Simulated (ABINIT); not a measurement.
# AlP (F-43m): G0W0 in ABINIT against the exchange cutoff, part 2 of 2

Aim: move the exchange cutoff of a G0W0 run on AlP (F-43m) over a wide range.

ABINIT 10.8.3; PBE and many-body steps on it, plane waves. Known limits of the many-body steps: not at the basis limit; coarse k mesh.

So far. Step 2 (Screening, 4×4×4 mesh, 69 bands, screening to 130.6 eV): Local fields lower ε∞ by 12 %. On a Γ-centred mesh this coarse the value itself is usually too large, while a short band sum pulls it down.

The database entry behind the starting cell differs from later determinations by our own check (0.1 to 0.3 % short, probably kX units), so it need not match the best structure at ambient conditions.

## (5) 7.2 Ha

Level of this step: G0W0 on PBE, plane waves, norm-conserving pseudopotentials (ABINIT).

The self-energy is evaluated for the states that the input lists, and the levels follow from it, in one-shot runs by the linearised quasiparticle equation.

Contents of run.abi:

```
acell 3*1.0 Angstrom
rprim 
  -0.000000000000 2.725500000000 2.725500000000
  2.725500000000 -0.000000000000 2.725500000000
  2.725500000000 2.725500000000 -0.000000000000
ntypat 2
znucl 13 15
natom 2
typat 1 2
xred 
  0.000000000000 0.000000000000 0.000000000000
  0.250000000000 0.250000000000 0.250000000000
pp_dirpath "pseudos"
pseudos "Al.upf, P.upf"
ecut 18
ngkpt 4 4 4
nshiftk 1
shiftk 0 0 0
kptopt 1
chksymbreak 0
istwfk *1
occopt 1
irdwfk 1
optdriver 4
nband 69
gwcalctyp 0
ecutsigx 7.2
symsigma 1
nkptgw 2
kptgw 
  0.0000000000 0.0000000000 0.0000000000
  0.5000000000 0.5000000000 0.0000000000
bdgw 
  2 8
  3 6
ecuteps 4.8
irdscr 1
ppmodel 1
indata_prefix "in"
outdata_prefix "out"
tmpdata_prefix "tmp"
```

On the command line:

```console
OMP_NUM_THREADS=1 mpirun -n 4 abinit run.abi > log
```

Output:

```text
.Version 10.8.3 of ABINIT. v10.8.2 released Aug 2026.

 Symmetries : space group F-4 3 m (#216); Bravais cF (face-center cubic)
[... echo of the input left out ...]
== DATASET  1 ==================================================================
-   mpi_nproc: 4, omp_nthreads: 1 (-1 if OMP is not activated)

--- !DatasetInfo
iteration_state: {dtset: 1, }
dimensions: {natom: 2, nkpt: 8, mband: 69, nsppol: 1, nspinor: 1, nspden: 1, mpw: 1008, }
cutoff_energies: {ecut:  18.0, pawecutdg:  -1.0, }
[...]
Band     E0 <VxcDFT>   SigX SigC(E0)      Z dSigC/dE  Sig(E)    E-E0       E
[...]
5   5.439  -8.285  -4.490  -3.636   0.796  -0.257  -8.158   0.126   5.565
        6   6.343  -9.002  -4.948  -3.710   0.791  -0.264  -8.730   0.272   6.615

== END DATASET(S) ==============================================================
================================================================================

 -outvars: echo values of variables after computation  --------
           etotal      0.0000000000E+00
            nband          69
             nkpt           8
          spgroup         216
 [... the other variables as echoed above ...]

 Calculation completed.
```

Elapsed: 4.2 s, on 4 MPI ranks of Arm Neoverse V1, shared host; peak memory 0.42 GiB; 16 s of CPU time.

Numbers from this step:

| Item | Value |
| --- | --- |
| G0W0 gap on the points computed | 2.271 eV |
| starting gap on the mesh | 1.564 eV |
| k of the valence top | 0, 0, 0 |
| k of the conduction bottom | 0.5, 0.5, 0 |
| least direct G0W0 gap on the computed points | 4.204 eV |

The gap on the mesh goes from 1.56 eV to 2.27 eV, a correction of +0.71 eV.

## (6) 12.6 Ha

Edit run.abi of step 5 so:

```diff
@@ -26,3 +26,3 @@
 gwcalctyp 0
-ecutsigx 7.2
+ecutsigx 12.6
 symsigma 1
```

Output:

```text
.Version 10.8.3 of ABINIT. v10.8.2 released Aug 2026.

 Symmetries : space group F-4 3 m (#216); Bravais cF (face-center cubic)
[... echo of the input left out ...]
== DATASET  1 ==================================================================
-   mpi_nproc: 4, omp_nthreads: 1 (-1 if OMP is not activated)

--- !DatasetInfo
iteration_state: {dtset: 1, }
dimensions: {natom: 2, nkpt: 8, mband: 69, nsppol: 1, nspinor: 1, nspden: 1, mpw: 1008, }
cutoff_energies: {ecut:  18.0, pawecutdg:  -1.0, }
[...]
Band     E0 <VxcDFT>   SigX SigC(E0)      Z dSigC/dE  Sig(E)    E-E0       E
[...]
5   5.439  -8.285  -4.491  -3.636   0.796  -0.257  -8.159   0.125   5.564
        6   6.343  -9.002  -4.950  -3.710   0.791  -0.264  -8.731   0.271   6.614

== END DATASET(S) ==============================================================
================================================================================

 -outvars: echo values of variables after computation  --------
           etotal      0.0000000000E+00
            nband          69
             nkpt           8
          spgroup         216
 [... the other variables as echoed above ...]

 Calculation completed.
```

Elapsed: 4.2 s, on 4 MPI ranks; peak memory 0.41 GiB; 16 s of CPU time.

This step gave:

- G0W0 gap on the points computed: 2.271 eV
- starting gap on the mesh: 1.564 eV
- k of the valence top: 0, 0, 0
- k of the conduction bottom: 0.5, 0.5, 0
- least direct G0W0 gap on the computed points: 4.201 eV

Against the run before, the gap moves by +0.000 eV.

## (7) 18 Ha

Edit run.abi of step 6 so:

```diff
@@ -26,3 +26,3 @@
 gwcalctyp 0
-ecutsigx 12.6
+ecutsigx 18
 symsigma 1
```

Output:

```text
.Version 10.8.3 of ABINIT. v10.8.2 released Aug 2026.

 Symmetries : space group F-4 3 m (#216); Bravais cF (face-center cubic)
[... echo of the input left out ...]
== DATASET  1 ==================================================================
-   mpi_nproc: 4, omp_nthreads: 1 (-1 if OMP is not activated)

--- !DatasetInfo
iteration_state: {dtset: 1, }
dimensions: {natom: 2, nkpt: 8, mband: 69, nsppol: 1, nspinor: 1, nspden: 1, mpw: 1008, }
cutoff_energies: {ecut:  18.0, pawecutdg:  -1.0, }
[...]
Band     E0 <VxcDFT>   SigX SigC(E0)      Z dSigC/dE  Sig(E)    E-E0       E
[...]
5   5.439  -8.285  -4.492  -3.636   0.796  -0.257  -8.160   0.125   5.564
        6   6.343  -9.002  -4.950  -3.710   0.791  -0.264  -8.731   0.271   6.614

== END DATASET(S) ==============================================================
================================================================================

 -outvars: echo values of variables after computation  --------
           etotal      0.0000000000E+00
            nband          69
             nkpt           8
          spgroup         216
 [... the other variables as echoed above ...]

 Calculation completed.
```

Elapsed: 4.2 s, on 4 MPI ranks; peak memory 0.41 GiB.

Numbers from this step:

```
G0W0 gap on the points computed              : 2.272 eV
starting gap on the mesh                     : 1.564 eV
k of the valence top                         : 0, 0, 0
k of the conduction bottom                   : 0.5, 0.5, 0
least direct G0W0 gap on the computed points : 4.202 eV
```

Against the run before, the gap moves by +0.001 eV.

## (8) The runs together

Times are wall times on 4 MPI ranks of Arm Neoverse V1, shared host, good to a factor of about two. A run's time includes the screening step that it read.

```
    run   mesh  bands  screening cutoff (eV)  DFT gap (eV)  gap on the mesh (eV)  direct (eV)  ε∞ used   time
 1.8 Ha  4×4×4     69                  130.6         1.564                 1.542        4.010    10.70  7.9 s
 3.6 Ha  4×4×4     69                  130.6         1.564                 2.193        4.182    10.70  8.8 s
 7.2 Ha  4×4×4     69                  130.6         1.564                 2.271        4.204    10.70  9.8 s
12.6 Ha  4×4×4     69                  130.6         1.564                 2.271        4.201    10.70  9.8 s
  18 Ha  4×4×4     69                  130.6         1.564                 2.272        4.202    10.70  9.8 s
```

## (9) Summary of results

```json
{
  "1.8 Ha": "1.542 eV",
  "3.6 Ha": "2.193 eV",
  "7.2 Ha": "2.271 eV",
  "12.6 Ha": "2.271 eV",
  "18 Ha": "2.272 eV",
  "known limits": "not at the basis limit; coarse k mesh"
}
```

In words: The setting moved: exchange cutoff. From 1.8 Ha to 18 Ha the gap moves by +0.73 eV. It holds to 0.03 eV from 7.2 Ha on. Bands and screening cutoff are coupled, so a series along one setting does not show full convergence. Below the screening cutoff the correlation part is cut too. Bands and cutoff are finite, so the gap is not at the basis limit. The miss can reach some tenths of an eV and take either sign; the mesh is an error of its own. In the G0W0 runs levels were corrected at 2 k points alone, so a gap called «on the mesh» is the least over those, and an edge elsewhere would be missed. The 4×4×4 mesh is coarse for this cell, which bears on the long-range parts of exchange and screening.

[Paths, hosts, dates, memory and timing lines, banners, echoed tables and standing remarks are left out of the program output.]

[Logs are printed without paths, hosts, clocks, repeated set-up lines and the standing remarks that a program may print on its own settings, such as how far it seeks lower states.]

[Runs of the session that timed out or met a known fault of the program may be left out.]

[Hosts, paths, dates, database ids (printed as entryN), source tags and the programs' standing remarks are cut or masked in the printed files.]

[G0W0 gaps are taken among the corrected bands and points alone; a level outside them can change the order at an edge.]

[Where the unnamed code stands beside ABINIT at settings called matched, ABINIT's density can come from a denser mesh and the files from another edition; pairs whose starting gaps differed by over 0.03 eV were left out, so agreement reads better than it is.]
